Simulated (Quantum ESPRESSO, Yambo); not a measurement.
# Excitons of GaP (P6_3mc): kernels and approximations, part 4 of 4

Wanted: excitons and ε₂ of GaP (P6_3mc).

Quantum ESPRESSO 7.5 and Yambo 5.3.0; LDA and many-body steps on it, plane waves. Known limits of the many-body steps: not at the basis limit; no spin-orbit coupling; bindings not settled in the k mesh.

So far. Step 16 (Triplet (no exchange term)): The lowest triplet lies at 2.138 eV; without spin-orbit coupling triplets are dark, so no spectrum is read. Step 17 (Empty states on the mesh, 12×12×8 mesh, 44 bands): On this mesh the gap is 1.194 eV.

### 19. k mesh (12×12×8)

This step: Bethe-Salpeter equation on LDA with a scissors shift, plane waves, norm-conserving pseudopotentials.

File bse12.in:

```
optics
bss
bse
em1s
dipoles
rim_cut
RandQpts= 1000000
RandGvec= 1 RL
Chimod= "HARTREE"
BSKmod= "SEX"
BSEmod= "resonant"
BSSmod= "d"
BSENGexx= 20 Ry
BSENGBlk= 4 Ry
% BSEQptR
 1 | 1 |
%
% BSEBands
 25 | 28 |
%
% BEnRange
 0 | 4 | eV
%
% BDmRange
 0.1 | 0.1 | eV
%
BEnSteps= 81
% BLongDir
 1 | 0 | 0 |
%
% BndsRnXs
 9 | 44 |
%
NGsBlkXs= 4 Ry
% LongDrXs
 1 | 1 | 1 |
%
% KfnQP_E
 1.031 | 1.0 | 1.0 |
%
WRbsWF
FFTGvecs= 47 Ry
```

Launch:

```sh
OMP_NUM_THREADS=1 mpirun -n 4 yambo -F bse12.in -J bse12 -C bse12 > bse12.log
```

The log of the run:

```text
 Yambo, version 5.3.0

 [02] CORE Variables Setup
 =========================

  [... cell, symmetries and grids as in the set-up ...]

  [02.05] Energies & Occupations
  ==============================

  [X] === General ===
  [X] Electronic Temperature                        :  0.000000  0.000000 [eV K]
  [X] Bosonic    Temperature                        :  0.000000  0.000000 [eV K]
  [X] Finite Temperature mode                       : no
  [X] El. density                                   :  0.64242E+24 [cm-3]
[...]
[08.01.04] Independent Particles properties @q1
   ===============================================

   ==========================================================

   [BSE] Exchange components :   833
   [BSE] Correlation components :    85   537

    [08.01.05.01] Screened interaction header I/O
    =============================================

    [08.01.05.02] Main kernel loop
    ==============================

    [08.01.05.03] Wave-Function Phases
    ==================================

    [BSE] WF phases found       :  87.92939 [o/o]

   [08.01.06] BSE solver(s) @q1
   ============================

   [08.01.07] Diago Solver @q1
   ===========================

 [11] Game Over & Game summary
```

Numbers from this step:

- transitions in the window: 4608
- direct gap of the transition levels: 2.225 eV
- lowest state: 2.145 eV
- first strong exciton (over a fiftieth of the strongest listed): 2.567 eV
- binding of the lowest state below the direct gap: 0.07983 eV
- Coulomb term of one mesh cell: 0.08713 eV

The binding is 0.92 times the screened Coulomb term of one mesh cell (0.09 eV), so it is not shown settled.

The lowest state lies at 2.145 eV, 0.080 eV under the direct gap.

Field along x; broadening 0.1 eV; transition window only. Limits: finite bands, cutoff and mesh; no spin-orbit coupling; exciton not shown settled in the k mesh. ε₂ against photon energy; read off at these points:

| photon energy (eV) | BSE | no electron-hole interaction |
| --- | --- | --- |
| 0.00 | 0.0395 | 0.0341 |
| 0.15 | 0.0425 | 0.0366 |
| 0.30 | 0.0460 | 0.0393 |
| 0.40 | 0.0485 | 0.0413 |
| 0.55 | 0.0527 | 0.0445 |
| 0.70 | 0.0575 | 0.0483 |
| 0.85 | 0.0630 | 0.0525 |
| 0.95 | 0.0672 | 0.0557 |
| 1.10 | 0.0745 | 0.0611 |
| 1.25 | 0.0830 | 0.0674 |
| 1.40 | 0.0934 | 0.0748 |
| 1.50 | 0.102 | 0.0806 |
| 1.65 | 0.117 | 0.0910 |
| 1.80 | 0.136 | 0.104 |
| 1.95 | 0.163 | 0.122 |
| 2.05 | 0.189 | 0.137 |
| 2.20 | 0.249 | 0.171 |
| 2.35 | 0.391 | 0.236 |
| 2.50 | 0.940 | 0.431 |
| 2.60 | 1.21 | 0.835 |
| 2.75 | 0.784 | 0.662 |
| 2.90 | 1.01 | 0.620 |
| 3.05 | 2.23 | 0.927 |
| 3.15 | 2.89 | 1.67 |
| 3.30 | 2.02 | 1.61 |
| 3.45 | 3.64 | 1.54 |
| 3.60 | 5.57 | 2.99 |
| 3.70 | 6.51 | 3.60 |
| 3.85 | 6.57 | 4.27 |
| 4.00 | 8.99 | 4.32 |

The window of bands is narrower than in the first exciton run, so this row is not like for like with it.

The program warns that the window of bands cuts a degenerate level, which breaks the symmetry of states and spectrum.

### 20. Triplet (no exchange term)

bse13.in, as its differences from bse12.in of step 19:

```diff
@@ -12,3 +12,3 @@
 BSSmod= "d"
-BSENGexx= 20 Ry
+BSENGexx= 1 RL
 BSENGBlk= 4 Ry
```

Launch:

```sh
OMP_NUM_THREADS=1 mpirun -n 4 yambo -F bse13.in -J bse13,bse12_W -C bse13 > bse13.log
```

The log of the run:

```text
 Yambo, version 5.3.0

 [02] CORE Variables Setup
 =========================

  [... cell, symmetries and grids as in the set-up ...]

  [02.05] Energies & Occupations
  ==============================

  [X] === General ===
  [X] Electronic Temperature                        :  0.000000  0.000000 [eV K]
  [X] Bosonic    Temperature                        :  0.000000  0.000000 [eV K]
  [X] Finite Temperature mode                       : no
  [X] El. density                                   :  0.64242E+24 [cm-3]
[...]
[06] Dipoles
 ============

  [06.01] Setup: observables and procedures
  =========================================

  [WARNING] [r,Vnl^pseudo] included in position and velocity dipoles.

  [WARNING] In case H contains other non local terms, these are neglected

 [07] Static Dielectric Matrix
 =============================

    [08.01.05.02] Main kernel loop
    ==============================

    [08.01.05.03] Wave-Function Phases
    ==================================

    [BSE] WF phases found       :  87.92939 [o/o]

   [08.01.06] BSE solver(s) @q1
   ============================

   [08.01.07] Diago Solver @q1
   ===========================

 [11] Game Over & Game summary
```

The lowest triplet lies at 2.144 eV; without spin-orbit coupling triplets are dark, so no spectrum is read.

The program warns that the window of bands cuts a degenerate level, which breaks the symmetry of states and spectrum.

### 21. Spectrum in a wider window

File bse14.in:

```
optics
bss
bse
em1s
dipoles
rim_cut
RandQpts= 1000000
RandGvec= 1 RL
Chimod= "HARTREE"
BSKmod= "SEX"
BSEmod= "resonant"
BSSmod= "h"
BSENGexx= 20 Ry
BSENGBlk= 4 Ry
% BSEQptR
 1 | 1 |
%
% BSEBands
 23 | 30 |
%
% BEnRange
 0 | 7 | eV
%
% BDmRange
 0.1 | 0.1 | eV
%
BEnSteps= 141
% BLongDir
 1 | 0 | 0 |
%
% BndsRnXs
 9 | 44 |
%
NGsBlkXs= 4 Ry
% LongDrXs
 1 | 1 | 1 |
%
% KfnQP_E
 1.031 | 1.0 | 1.0 |
%
BSHayTrs= -0.02
FFTGvecs= 47 Ry
```

Launch:

```sh
OMP_NUM_THREADS=1 mpirun -n 4 yambo -F bse14.in -J bse14,bse12_W -C bse14 > bse14.log
```

The log of the run:

```text
 Yambo, version 5.3.0

 [02] CORE Variables Setup
 =========================

  [... cell, symmetries and grids as in the set-up ...]

  [02.05] Energies & Occupations
  ==============================

  [X] === General ===
  [X] Electronic Temperature                        :  0.000000  0.000000 [eV K]
  [X] Bosonic    Temperature                        :  0.000000  0.000000 [eV K]
  [X] Finite Temperature mode                       : no
  [X] El. density                                   :  0.64242E+24 [cm-3]
[...]
============================

   [08.01.07] Haydock Solver in the optics basis @q1 using the hermitian scheme
   ============================================================================

   Accuracy (requested)      : -0.020000 [o/o]

   [WARNING] [EPS_extend] Possible inaccuracy in the EPS prolungation

   [WARNING] [EPS_extend] Possible inaccuracy in the EPS prolungation

   [WARNING] [EPS_extend] Possible inaccuracy in the EPS prolungation

[...]
[WARNING] [EPS_extend] Possible inaccuracy in the EPS prolungation

   [WARNING] [EPS_extend] Possible inaccuracy in the EPS prolungation
   Iterations                :   95

 [11] Game Over & Game summary
```

Numbers from this step:

```
transitions in the window           : 18432
direct gap of the transition levels : 2.225 eV
```

The ε₂ has structure finer than the step of the table below, so its rows give means over 0.2 eV, whole bins alone (the curve runs from 0 to 7 eV). Peaks (eV: height): BSE 4.05: 26.0, 4.50: 35.7; no electron-hole interaction 4.85: 26.1, 6.00: 19.3.

Field along x; broadening 0.1 eV; transition window only. Limits: finite bands, cutoff and mesh; no spin-orbit coupling; exciton not shown settled in the k mesh. Table of ε₂ by photon energy; means over each step:

| photon energy (eV) | BSE | no electron-hole interaction |
| --- | --- | --- |
| 0.2 | 0.0960 | 0.0765 |
| 0.4 | 0.106 | 0.0836 |
| 0.6 | 0.118 | 0.0919 |
| 0.8 | 0.132 | 0.101 |
| 1.0 | 0.149 | 0.113 |
| 1.2 | 0.170 | 0.126 |
| 1.4 | 0.196 | 0.143 |
| 1.6 | 0.231 | 0.164 |
| 1.8 | 0.277 | 0.191 |
| 2.0 | 0.345 | 0.228 |
| 2.2 | 0.468 | 0.288 |
| 2.4 | 0.848 | 0.427 |
| 2.6 | 1.53 | 0.923 |
| 2.8 | 1.42 | 0.852 |
| 3.0 | 2.84 | 1.12 |
| 3.2 | 4.67 | 2.28 |
| 3.4 | 8.52 | 3.09 |
| 3.6 | 10.5 | 5.30 |
| 3.8 | 11.4 | 5.55 |
| 4.0 | 20.9 | 6.43 |
| 4.2 | 21.4 | 12.6 |
| 4.4 | 25.8 | 12.1 |
| 4.6 | 31.3 | 16.9 |
| 4.8 | 21.9 | 25.5 |
| 5.0 | 16.9 | 23.7 |
| 5.2 | 12.8 | 21.6 |
| 5.4 | 11.9 | 18.8 |
| 5.6 | 11.3 | 17.1 |
| 5.8 | 12.9 | 16.1 |
| 6.0 | 10.1 | 18.1 |
| 6.2 | 8.77 | 14.6 |
| 6.4 | 7.08 | 12.1 |
| 6.6 | 6.11 | 9.82 |
| 6.8 | 5.43 | 8.69 |

The program warns that the window of bands cuts a degenerate level, which breaks the symmetry of states and spectrum.

### 22. The runs together

| run | mesh | transitions | broadening (eV) | direct gap (eV) | lowest state (eV) | binding (eV) | mesh cell's term (eV) | tallest peak (eV) | height |
| --- | --- | --- | --- | --- | --- | --- | --- | --- | --- |
| excitons | 6×6×4 | 3456 | 0.1 | 2.225 | 2.088 | 0.137 | 0.152 | 3.35 | 23.1 |
| triplet (no exchange term) | 6×6×4 | 3456 | 0.1 | 2.225 | 2.083 | 0.142 | 0.152 | - | - |
| k mesh (9×9×6) | 9×9×6 | 2916 | 0.1 | 2.225 | 2.122 | 0.103 | 0.114 | - | - |
| triplet (no exchange term) | 9×9×6 | 2916 | 0.1 | 2.225 | 2.120 | 0.105 | 0.114 | - | - |
| k mesh (12×12×6) | 12×12×6 | 3456 | 0.1 | 2.225 | 2.139 | 0.086 | 0.096 | - | - |
| triplet (no exchange term) | 12×12×6 | 3456 | 0.1 | 2.225 | 2.138 | 0.087 | 0.096 | - | - |
| k mesh (12×12×8) | 12×12×8 | 4608 | 0.1 | 2.225 | 2.145 | 0.080 | 0.087 | - | - |
| triplet (no exchange term) | 12×12×8 | 4608 | 0.1 | 2.225 | 2.144 | 0.081 | 0.087 | - | - |
| spectrum in a wider window | 12×12×8 | 18432 | 0.1 | 2.225 | - | - | - | 4.50 | 35.7 |

### 23. Outcome

- excitons: lowest state 2.088 eV (not settled in the k mesh)
- triplet (no exchange term): lowest state 2.083 eV (not settled in the k mesh)
- k mesh (9×9×6): lowest state 2.122 eV (not settled in the k mesh)
- triplet (no exchange term): lowest state 2.120 eV (not settled in the k mesh)
- k mesh (12×12×6): lowest state 2.139 eV (not settled in the k mesh)
- triplet (no exchange term): lowest state 2.138 eV (not settled in the k mesh)
- k mesh (12×12×8): lowest state 2.145 eV (not settled in the k mesh)
- triplet (no exchange term): lowest state 2.144 eV (not settled in the k mesh)
- spectrum in a wider window: tallest peak 4.5 eV

On the 6×6×4 mesh the lowest exciton lies at 2.088 eV, 0.137 eV below the direct gap; one cell of the mesh carries a screened Coulomb term of 0.15 eV by a cubic estimate, rough for this lattice, so this binding is not shown settled. That state is dark or weak; the first strong one lies at 2.513 eV. Bindings below are those of the lowest state. Between the two densest meshes the binding falls by 0.71 of the fall in the mesh cell's term (the screened Coulomb energy of a charge repeated on the supercell that the mesh stands for). The binding is still 0.9 times that term, so the mesh does not resolve the exciton and no limit can be drawn. Triplet (no exchange term), against «excitons (6×6×4)»: the lowest state stays within 0.01 eV (keys changed: BSENGexx). Triplets are dark. k mesh (9×9×6), against «excitons (6×6×4)»: the lowest state moves by +0.034 eV (keys changed: BSEBands, the mesh and the band window). Triplet (no exchange term), against «k mesh (9×9×6)»: the lowest state stays within 0.01 eV (keys changed: BSENGexx). Triplets are dark. k mesh (12×12×6), against «k mesh (9×9×6)»: the lowest state moves by +0.017 eV (keys changed: BSEBands, the mesh and the band window). Triplet (no exchange term), against «k mesh (12×12×6)»: the lowest state stays within 0.01 eV (keys changed: BSENGexx). Triplets are dark. k mesh (12×12×8), against «k mesh (12×12×6)»: the lowest state moves by +0.006 eV. Triplet (no exchange term), against «k mesh (12×12×8)»: the lowest state stays within 0.01 eV (keys changed: BSENGexx). Triplets are dark. A rigid shift treats all transitions alike. In the G0W0 table the openings from the upper filled bands to the empty bands at the same k run from +1.03 to +1.16 eV (median +1.09), where the shift is +1.03 eV, so peaks stand off by such differences. Lines within a few meV of each other can be one level split by numerical noise, or distinct levels. Screening is static and electronic alone, and only transitions inside the band window count. The many-body steps are scalar-relativistic: spin-orbit coupling is not in them.

[Paths, hosts, dates, memory and timing lines, banners, echoed tables and standing remarks are left out of the program output.]

[Logs are printed without paths, hosts, clocks, repeated set-up lines and the standing remarks that a program may print on its own settings, such as how far it seeks lower states.]

[Runs of the session that timed out or met a known fault of the program may be left out.]

[Hosts, paths, dates, database ids (printed as entryN), source tags and the programs' standing remarks are cut or masked in the printed files.]
